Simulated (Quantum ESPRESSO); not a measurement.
# Calculated records

**Beryllium (P6_3/mmc): from the cell to the phonon bands**

It takes space group P6_3/mmc (No. 194, hexagonal). The conventional cell has a = 2.266 Å, b = 2.266 Å, c = 3.580 Å, α = 90.00°, β = 90.00°, γ = 120.00°. Be has 12 Be at 2.22 to 2.27 Å nearest.

* method: DFT PBE, scalar-relativistic, plane waves, PseudoDojo norm-conserving pseudopotentials
* program: Quantum ESPRESSO 7.5
* settings of one run: cutoff 97 Ry, 18×18×10 k-mesh, Marzari-Vanderbilt occupations, smearing width 0.02 Ry, response threshold 1.00e-18, 2×2×2 q-mesh
* notes: These are harmonic frequencies at zero temperature: anharmonic shifts and linewidths and thermal expansion are left out. In a metal the frequencies hang on the k mesh and the smearing, most of all near Kohn anomalies. The q mesh stands for a supercell only 4.5 Å across, so branches between the solved wavevectors are rough.
* space group after relaxation: P6_3/mmc
* volume per atom: 7.96 Å³
* highest optical zone-centre mode (no LO-TO term): 689.7 cm⁻¹
* lowest optical zone-centre mode: 462.3 cm⁻¹
* q mesh: 2×2×2
* lowest mode on the q mesh (acoustic ones at the zone centre apart): 357.9 cm⁻¹
* imaginary modes on the q mesh: none

Beryllium (P6_3/mmc) is dynamically stable on the 2×2×2 mesh; its spectrum reaches 690 cm⁻¹. At the PBE level the optical modes of Beryllium (P6_3/mmc) at the zone centre run from 462 to 690 cm⁻¹.

Measured cost of this study's runs, whether or not they are used above (PBE, Be, 2 atoms), on shared hosts:

| program | run | k-mesh | cutoff | q-mesh | hardware | runs | wall time |
| --- | --- | --- | --- | --- | --- | --- | --- |
| Quantum ESPRESSO's pw.x | SCF | 9×9×6 | 97 Ry | – | 4 MPI ranks of Arm Neoverse V2 | 1 | 1.8 s |
| Quantum ESPRESSO's pw.x | cell relaxation | 18×18×10 | 116 Ry | – | 4 MPI ranks of Arm Neoverse V2 | 1 | 36 s |
| Quantum ESPRESSO's pw.x | SCF | 18×18×10 | 97 Ry | – | 4 MPI ranks of Arm Neoverse V2 | 3 | 7.7 to 30 s each |
| Quantum ESPRESSO's ph.x | phonons by linear response | 18×18×10 | 97 Ry | 2×2×2 | 4 MPI ranks of Arm Neoverse V2 | 1 | 11 min |
| Quantum ESPRESSO's q2r.x | real-space force constants | 18×18×10 | 97 Ry | 2×2×2 | 1 thread of Arm Neoverse V2 | 1 | 0.46 s |
| Quantum ESPRESSO's matdyn.x | phonon dispersion | 18×18×10 | 97 Ry | 2×2×2 | 1 thread of Arm Neoverse V2 | 2 | 0.46 s each |
| Quantum ESPRESSO's matdyn.x | phonon density of states | 18×18×10 | 97 Ry | 2×2×2 | 1 thread of Arm Neoverse V2 | 1 | 8.5 s |
| Quantum ESPRESSO's dynmat.x | zone-centre modes, IR and Raman | 18×18×10 | 97 Ry | – | 1 thread of Arm Neoverse V2 | 2 | 0.45 s each |
| Quantum ESPRESSO's dynmat.x | zone-centre modes, IR and Raman (altered settings) | 18×18×10 | 97 Ry | – | 1 thread of Arm Neoverse V2 | 1 | 0.45 s |

Each time is that of one step. Some steps read the files of earlier runs, which need not all be listed here.

[Hosts, paths, dates, database ids (printed as entryN), source tags and the programs' standing remarks are cut or masked in the printed files.]
